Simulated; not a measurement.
# Magnetic state of hypothetical GdV2Sn2 from several starts

Aim: find out whether hypothetical GdV2Sn2 carries moments, and which collinear order costs least.

Calculated with an electronic-structure code; PBE with U = 4.8 eV on Gd f; plane-wave spin-polarised DFT, collinear, default PAW files, relaxation of atoms and cell.

This is a report of a sequence of runs, with most program output left out.

## Step 1: The starting structure

It takes space group I4/mmm (No. 139, tetragonal). Conventional cell: a = 4.386 Å, b = 4.386 Å, c = 10.244 Å, α = 90.00°, β = 90.00°, γ = 90.00°. Nearest to Gd lie 8 V at 3.37 Å and 10 Sn at 3.39 to 3.76 Å. Nearest to V lie 4 Sn at 2.50 Å and 4 V at 3.10 Å and 4 Gd at 3.37 Å. Sn has 4 V at 2.50 Å and 1 Sn at 2.73 Å and 5 Gd at 3.39 to 3.76 Å nearest. invented: CeNi2Ge2 (I4/mmm) with Gd for Ce, V for Ni, Sn for Ge. Farther neighbours are not listed.

## Step 2: Coarse relaxation

Lattice and positions are set free, within the symmetry that the program keeps.

input.yaml

```yaml
crystal:
  lattice:
    - [-2.193158, 2.193158, 5.122092]
    - [2.193158, -2.193158, 5.122092]
    - [2.193158, 2.193158, -5.122092]
  atoms:
    - { symbol: Gd, position: [0.0, 0.0, 0.0], spin: 7.0 }
    - { symbol: V, position: [0.25, 0.75, 0.5] }
    - { symbol: V, position: [0.75, 0.25, 0.5] }
    - { symbol: Sn, position: [0.63302577, 0.63302577, 0.0] }
    - { symbol: Sn, position: [0.36697423, 0.36697423, 0.0] }
magnetization:
  spin_polarized: true
kpoints:
  mp_grid: { grid: [8, 8, 8] }
hamiltonian:
  xc: pbe
  hubbard: { sites: [{ species: Gd, l: f, u_eff: 4.8 }] }
scf:
  occupations: { method: fermi_dirac, width: 0.05 }
  lower_state_search: "off"
relax:
  adjacent_minimum: "off"
  f_tol: 0.05
  max_steps: 40
  cell: { stress_tol: 0.5 }
```

Run with:

```bash
$ dft run input.yaml --threads 2 --pin off --max-ram 5120MiB --backend cpu --events-out ev --progress --plain --runs-dir out
```

Wall time 5.3 min (2 threads of Arm Neoverse V1, shared host); peak memory 1 GiB.

Step by step:

```csv
step,energy less that of the first step (eV),largest force component (eV/Å),pressure (GPa),volume (Å³)
1,0.0000,1.6375,17.49,98.55
2,-0.8417,0.6067,4.72,107.38
3,-1.2491,0.2683,0.86,109.96
4,-1.5916,0.0633,-0.72,109.77
5,-1.8020,0.5887,-0.89,108.26
6,-1.7619,1.2256,-0.75,104.46
7,-1.8720,0.0174,0.48,105.04
8,-1.8723,0.0207,-0.21,105.70
9*,-1.9794,0.0008,1.21,105.70
10,-2.0079,0.0364,0.51,106.10
11,-2.0116,0.0142,0.06,106.41
12*,-2.0121,0.0137,0.05,106.41
```

Relaxation steps marked * repeat the geometry before them on a plane-wave basis chosen anew for their cell, so energy and pressure can jump there. Relaxation step 6 was tried and not accepted.

The run keeps the 16 symmetry operations that it works with, so distortions that break them were not tested.

```csv
cell as run,before,after,change
a (Å),5.988,7.040,+17.6 %
b (Å),5.988,7.040,+17.6 %
c (Å),5.988,7.040,+17.6 %
α (°),137.03,146.40,+6.8 %
β (°),137.03,146.40,+6.8 %
γ (°),62.39,48.26,-22.7 %
volume (Å³/atom),19.71,21.28,+8.0 %
```

The atoms that moved most (Å, as changes of fractional coordinates times the final cell):

```csv
atom,dx,dy,dz,length
Sn5,0.000,0.000,0.271,0.271
Sn4,0.000,0.000,-0.271,0.271
```

The relaxation ends with a largest force component of 0.014 eV/Å and a pressure of 0.05 GPa.

## Step 3: Relaxing the structure

This relaxation starts from the cell in which the run before ended, with a plane-wave basis chosen for that cell.

input.yaml, the sections that differ from step 2:

```yaml
crystal:
  lattice:
    - [-2.03488609, 2.03488609, 6.42477434]
    - [2.03488609, -2.03488609, 6.42477434]
    - [2.03488609, 2.03488609, -6.42477434]
  atoms:
    - { symbol: Gd, position: [0.0, 0.0, 0.0], spin: 7.0 }
    - { symbol: V, position: [0.25, 0.75, 0.5] }
    - { symbol: V, position: [0.75, 0.25, 0.5] }
    - { symbol: Sn, position: [0.61195431, 0.61195431, 0.0] }
    - { symbol: Sn, position: [0.38804569, 0.38804569, 0.0] }
kpoints:
  mp_grid: { grid: [12, 12, 12] }
relax:
  adjacent_minimum: "off"
  f_tol: 0.01
  max_steps: 60
  cell: {}
# magnetization, hamiltonian, scf: as in step 2
```

Wall time 4.8 min (2 threads); peak memory 1.8 GiB; 9.3 min of CPU time.

Little changed from the start: no atom moved by 0.005 Å and no cell edge by 0.1 %.

## Step 4: Start 1: ferro +

A self-consistent run from these starting moments shows which magnetic state they lead to.

All moments start parallel, the simplest order.

input.yaml, the sections that differ from step 3:

```yaml
crystal:
  lattice:
    - [-2.03500546, 2.03500546, 6.42898593]
    - [2.03500546, -2.03500546, 6.42898593]
    - [2.03500546, 2.03500546, -6.42898593]
  atoms:
    - { symbol: Gd, position: [0.0, 0.0, 0.0], spin: 7.0 }
    - { symbol: V, position: [0.25, 0.75, 0.5] }
    - { symbol: V, position: [0.75, 0.25, 0.5] }
    - { symbol: Sn, position: [0.61204083, 0.61204083, 0.0] }
    - { symbol: Sn, position: [0.38795917, 0.38795917, 0.0] }
checkpoint:
  write: ground.run
  compress: false
  write_wavefunctions: false
  write_every: 100000
# magnetization, kpoints, hamiltonian, scf: as in step 3
# relax: removed
```

Wall time 1.7 min (2 threads); peak memory 1.5 GiB.

Site moment by atom:

```csv
atom,site moment (μB)
Gd1,7.16
V2,-0.09
V3,-0.09
Sn4,-0.01
Sn5,-0.01
```

The run ends ferromagnetic, with moments up to 7.16 μB.

## Step 5: Start 2: antiferro q=(0,1/2,0) +−

Wavevectors q are in fractions of the reciprocal vectors of the first cell as typed.

Now an order with opposed moments, at the same cutoff and smearing.

The cell is doubled to 10 atoms to hold this order.

input.yaml, the sections that differ from step 4:

```yaml
crystal:
  lattice:
    - [-2.03500546, 2.03500546, 6.42898593]
    - [4.07001092, -4.07001092, 12.85797186]
    - [2.03500546, 2.03500546, -6.42898593]
  atoms:
    - { symbol: Gd, position: [0.0, 0.0, 0.0], spin: 7.0 }
    - { symbol: Gd, position: [0.0, 0.5, 0.0], spin: -7.0 }
    - { symbol: V, position: [0.25, 0.375, 0.5] }
    - { symbol: V, position: [0.25, 0.875, 0.5] }
    - { symbol: V, position: [0.75, 0.125, 0.5] }
    - { symbol: V, position: [0.75, 0.625, 0.5] }
    - { symbol: Sn, position: [0.61204083, 0.306020415, 0.0] }
    - { symbol: Sn, position: [0.61204083, 0.806020415, 0.0] }
    - { symbol: Sn, position: [0.38795917, 0.193979585, 0.0] }
    - { symbol: Sn, position: [0.38795917, 0.693979585, 0.0] }
kpoints:
  mp_grid: { grid: [12, 6, 12] }
# magnetization, hamiltonian, scf, checkpoint: as in step 4
```

Wall time 13 s (2 threads); peak memory 2 GiB.

The run ended with an error.

The program's message: “Error: memory limit exceeded: the `scf loop` phase needs 5.35 GiB against the run's memory maximum of 5.00 GiB; largest carriers: wavefunctions 2.85 GiB, hubbard atomic tables 1.65 GiB, unmodelled-tai …”

The program's reason: memory limit exceeded: the `scf loop` phase needs 5.35 GiB against the run's memory maximum of 5.00 GiB.

## Step 6: Run 3 (antiferro q=(0,0,1/2) +−)

The cell is doubled to 10 atoms to hold this order.

input.yaml, the sections that differ from step 5:

```yaml
crystal:
  lattice:
    - [-2.03500546, 2.03500546, 6.42898593]
    - [2.03500546, -2.03500546, 6.42898593]
    - [4.07001092, 4.07001092, -12.85797186]
  atoms:
    - { symbol: Gd, position: [0.0, 0.0, 0.0], spin: 7.0 }
    - { symbol: Gd, position: [0.0, 0.0, 0.5], spin: -7.0 }
    - { symbol: V, position: [0.25, 0.75, 0.25] }
    - { symbol: V, position: [0.25, 0.75, 0.75] }
    - { symbol: V, position: [0.75, 0.25, 0.25] }
    - { symbol: V, position: [0.75, 0.25, 0.75] }
    - { symbol: Sn, position: [0.61204083, 0.61204083, 0.0] }
    - { symbol: Sn, position: [0.61204083, 0.61204083, 0.5] }
    - { symbol: Sn, position: [0.38795917, 0.38795917, 0.0] }
    - { symbol: Sn, position: [0.38795917, 0.38795917, 0.5] }
kpoints:
  mp_grid: { grid: [12, 12, 6] }
# magnetization, hamiltonian, scf, checkpoint: as in step 5
```

Run time: 3.7 min. Hardware: 2 threads; peak memory 4 GiB; 7.3 min of CPU time.

Site moment by atom:

```csv
atom,site moment (μB)
Gd1,7.12
Gd2,-7.12
V3,0.00
V4,0.00
V5,0.00
V6,0.00
Sn7,0.00
Sn8,0.00
Sn9,0.00
Sn10,0.00
```

The run ends antiferromagnetic, with moments up to 7.12 μB, 2.45 meV an atom above the first run in free energy.

## Step 7: Ranking

Lowest of the starts tried; no proof of the ground state. Ranking, by row:

```csv
typed order,final state,order kept,energy over the lowest (meV an atom),energy (meV a magnetic atom),largest moment (μB),net moment (μB a cell),atoms
ferro +,ferromagnetic,yes,0,0,7.164,7.097,5
"antiferro q=(0,0,1/2) +-",antiferromagnetic,yes,2.445,12.23,7.121,0,10
```

## Step 8: Results

```
lowest state found                : ferromagnetic (typed ferro +)
largest site moment in that state : 7.16 μB
net moment a cell in that state   : 7.1 μB
next state                        : antiferromagnetic, 12.2 meV a magnetic atom higher
```

**Reading.** Of the runs that finished, the ferromagnetic state from the start «ferro +» lies lowest, with moments up to 7.16 μB, 12 meV a magnetic atom below the next, an antiferromagnetic state. The moments on Gd change by no more than 1 % between the orders, so they keep their size. Not in the ranking, since the run did not finish: «antiferro q=(0,1/2,0) +−». Over both relaxations the volume changed by +8.1 %. The shortest Gd–Gd distance went from 4.39 to 4.07 Å.

What this leaves open: Only free energies at a smearing of 0.05 eV are compared; with states at the Fermi level the differences shift at zero width. Only the starts of this study were tried; further patterns, canted and longer-period orders are not in the ranking. The program's own search for lower states was off in the run that this rests on. The 4f shell is half filled, so it carries no orbital moment to first order.

[Logs and program files are shortened in this print: banners, set-up blocks, solver, clock and traceback lines can be left out without a mark of their own.]

[Logs are printed without paths, hosts, clocks, repeated set-up lines and the standing remarks that a program may print on its own settings, such as how far it seeks lower states.]

[Hosts, paths, dates, database ids (printed as entryN), source tags and the programs' standing remarks are cut or masked in the printed files.]

[Where a cell is said to come from a database of computed structures, the database is the Materials Project.]
